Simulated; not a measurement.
# H (Cmcm, 4 atoms in the cell): relaxing the cell for a phonon run, part 2 of 2

Wanted: the relaxed cell of H (Cmcm, 4 atoms in the cell).

DFT r2SCAN, scalar-relativistic, plane waves, PAW.

So far. Step 2 (Probe on a coarse mesh): The coarse mesh shows a gap of 9.08 eV and a pressure of 0.2 GPa.

**4. Bringing the structure to rest, k-mesh 6×6×4**

The relaxation is repeated from its end, on the mesh and smearing that suit the cell and gap now reached.

Contents of input.yaml:

```yaml
crystal:
  lattice:
    - [1.8855793056, -3.1455233731, 0.0]
    - [1.8855793056, 3.1455233731, 0.0]
    - [0.0, 0.0, 7.4064203385]
  atoms:
    - { symbol: H, position: [0.5451792652, 0.4548207348, 0.967865991] }
    - { symbol: H, position: [0.4548207348, 0.5451792652, 0.032134009] }
    - { symbol: H, position: [0.4548207348, 0.5451792652, 0.467865991] }
    - { symbol: H, position: [0.5451792652, 0.4548207348, 0.532134009] }
kpoints:
  mp_grid: { grid: [6, 6, 4] }
hamiltonian:
  xc: r2scan
scf:
  occupations: { method: gaussian, width: 0.02 }
output:
  forces: true
  stress: true
  eigenvalues: true
relax:
  adjacent_minimum: "off"
  f_tol: 0.005
  max_steps: 80
  cell: { stress_tol: 0.05 }
```

On the command line:

```sh
$ dft run input.yaml --threads 4 --pin off --max-ram 7168MiB --backend cpu --events-out ev --progress --plain --runs-dir out
```

Numbers of over 12 decimals in the logs are rounded to 6 here.

Output:

```text
[...]
Crystal: 4 atoms, lattice volume = 87.857 Å³
Basis set: ecut = 500 eV, 2223 PW (Γ), exchange–correlation on 108×108×240 points (64 copies of the dense FFT grid, shifted against one another)
Bands: 6, of which v1, the nominal top of the filled ones, is band 2 counted from 1 (1 counted from 0)
Symmetry: 8 space group operations
[...]
k-points: 39 of 144
[...]
--- Relaxed structure (1 steps of the walk, 1 accepted, 1 SCFs on fresh bases) ---
[...]
cell:  # Å, volume = 87.8569 Å³
    - [1.8855793056, -3.1455233731, 0.0]
    - [1.8855793056, 3.1455233731, 0.0]
    - [0.0, 0.0, 7.4064203385]
  atoms:
    - { symbol: H, position: [0.545179, 0.454821, 0.967866] }
    - { symbol: H, position: [0.454821, 0.545179, 0.032134] }
    - { symbol: H, position: [0.454821, 0.545179, 0.467866] }
    - { symbol: H, position: [0.545179, 0.454821, 0.532134] }
[key lines of the parts left out:]
SCF converged after 3 iterations
Free energy (F): -63.769668 eV
Fermi energy:    -4.627134 eV
P = ⅓ Tr σ = 0.0295 GPa (0.295 kbar)
```

It took 1.8 s on 4 threads of Arm Neoverse V2, shared host; peak memory 0.34 GiB; 6.4 s of CPU time.

Little changed from the start: no atom moved by 0.005 Å and no cell edge by 0.1 %.

Numbers from this step:

```
pressure          : 0.02952 GPa
gap on the k-mesh : 10.21 eV
```

In this step the volume went from 21.96 to 21.96 Å³/atom.

**5. Tight relaxation**

Phonons need a cell at rest on their own settings, so the relaxation is repeated with tight tolerances on forces and stress, using the mesh and the filling of the phonon run that follows.

input.yaml, the sections that differ from step 4:

```yaml
kpoints:
  mp_grid: { grid: [8, 8, 4] }
scf:
  occupations: { method: fixed }
relax:
  adjacent_minimum: "off"
  f_tol: 0.001
  max_steps: 60
  cell: { stress_tol: 0.01 }
# crystal, hamiltonian, output: as in step 4
```

Output:

```text
[...]
Crystal: 4 atoms, lattice volume = 87.857 Å³
Basis set: ecut = 500 eV, 2223 PW (Γ), exchange–correlation on 108×108×240 points (64 copies of the dense FFT grid, shifted against one another)
Bands: 6, of which v1, the nominal top of the filled ones, is band 2 counted from 1 (1 counted from 0)
Symmetry: 8 space group operations
[...]
k-points: 63 of 256
[...]
--- Relaxed structure (48 steps of the walk, 44 accepted, 5 SCFs on fresh bases) ---
[...]
cell:  # Å, volume = 175.9429 Å³
    - [2.369283, -3.852179, 0]
    - [2.369283, 3.852179, 0]
    - [0, 0, 9.638699]
  atoms:
    - { symbol: H, position: [0.538003, 0.461997, 0.976425] }
    - { symbol: H, position: [0.461997, 0.538003, 0.023575] }
    - { symbol: H, position: [0.461997, 0.538003, 0.476425] }
    - { symbol: H, position: [0.538003, 0.461997, 0.523575] }
[key lines of the parts left out:]
SCF converged after 8 iterations
Free energy (F): -63.778663 eV
Fermi energy:    -10.361243 eV
P = ⅓ Tr σ = 0.0080 GPa (0.080 kbar)
```

It took 89 s on 4 threads; peak memory 0.54 GiB; 5.8 min of CPU time.

The steps of the relaxation (22 of 53):

```csv
step,energy less that of the first step (eV),largest force component (eV/Å),pressure (GPa),volume (Å³)
1,0.0000,0.0029,0.03,87.86
3,0.0000,0.0579,-0.05,96.41
6,-0.0001,0.0220,0.03,96.94
8,0.0001,0.0267,-0.03,98.94
11,0.0001,0.0013,0.00,99.29
13*,-0.0022,0.0006,0.02,99.27
16,-0.0012,0.0154,0.02,115.76
18,-0.0008,0.0045,0.01,117.51
21,-0.0008,0.0031,0.00,117.73
23,-0.0007,0.0110,-0.01,118.51
26,-0.0005,0.0029,0.00,119.74
28*,-0.0048,0.0011,0.02,119.78
31,-0.0045,0.0035,0.02,124.26
33,-0.0021,0.0197,0.02,142.04
36,-0.0023,0.0013,0.00,146.65
38,-0.0026,0.0003,0.00,145.37
41,-0.0026,0.0001,0.00,145.42
43,-0.0070,0.0027,0.01,151.14
46,-0.0045,0.0514,-0.03,174.99
48,-0.0048,0.0004,0.00,174.74
51,-0.0089,0.0030,0.01,174.74
53*,-0.0090,0.0003,0.01,175.94
```

Relaxation steps marked * repeat the geometry before them on a plane-wave basis chosen anew for their cell, so energy and pressure can jump there. Other such steps can lie between the rows shown. Relaxation steps 6, 20, 45, 50 were tried and not accepted.

Forces are held to the 8 operations that the run works with; a distortion that breaks them can't arise in this run.

```csv
cell as run,before,after,change
a (Å),3.667,4.522,+23.3 %
b (Å),3.667,4.522,+23.3 %
c (Å),7.406,9.639,+30.1 %
γ (°),118.12,116.81,-1.1 %
volume (Å³/atom),21.96,43.99,+100.3 %
```

The atoms that moved most (Å, as changes of fractional coordinates times the final cell):

```csv
atom,dx,dy,dz,length
H4,0.000,0.055,-0.082,0.099
H3,0.000,-0.055,0.082,0.099
H1,0.000,0.055,0.082,0.099
H2,0.000,-0.055,-0.082,0.099
```

The relaxed structure:

```xyz
4
Lattice="2.3693 -3.8522 0.0000 2.3693 3.8522 0.0000 0.0000 0.0000 9.6387" Properties=species:S:1:pos:R:3 pbc="T T T"
H     2.3693   -0.2928    9.4115
H     2.3693    0.2928    0.2272
H     2.3693    0.2928    4.5921
H     2.3693   -0.2928    5.0466
```

This step gave:

```yaml
pressure: 0.008036 GPa
gap_on_the_k_mesh: 11.21 eV
volume_per_atom: 43.99 Å³
direct_gap_on_mesh: 11.29 eV
```

The largest force component left is 0.32 meV/Å and the pressure is 0.008 GPa, within the tolerances set. The cell now holds 43.99 Å³/atom.

**6. Results**

```json
{
 "space group after relaxation (within 0.01 Å)": "Cmcm",
 "lattice constant a": "4.739 Å",
 "lattice constant b": "7.704 Å",
 "lattice constant c": "9.639 Å",
 "volume per atom": "44.0 Å³",
 "gap on the k-mesh": "11.2 eV"
}
```

In words: The largest force component left is 0.32 meV/Å and the pressure is 0.008 GPa, within the tolerances set. The cell now holds 43.99 Å³/atom. The relaxation keeps the symmetry of its start, so it says nothing on stability against lower symmetry. Molecules or layers are held here by dispersion, which a functional without a dispersion term lacks, so the volume and the soft modes are poorly fixed (LDA binds such crystals far too tightly, GGAs too loosely).

[Logs are printed without paths, hosts, clocks, repeated set-up lines and the standing remarks that a program may print on its own settings, such as how far it seeks lower states.]

[Hosts, paths, dates, database ids (printed as entryN), source tags and the programs' standing remarks are cut or masked in the printed files.]
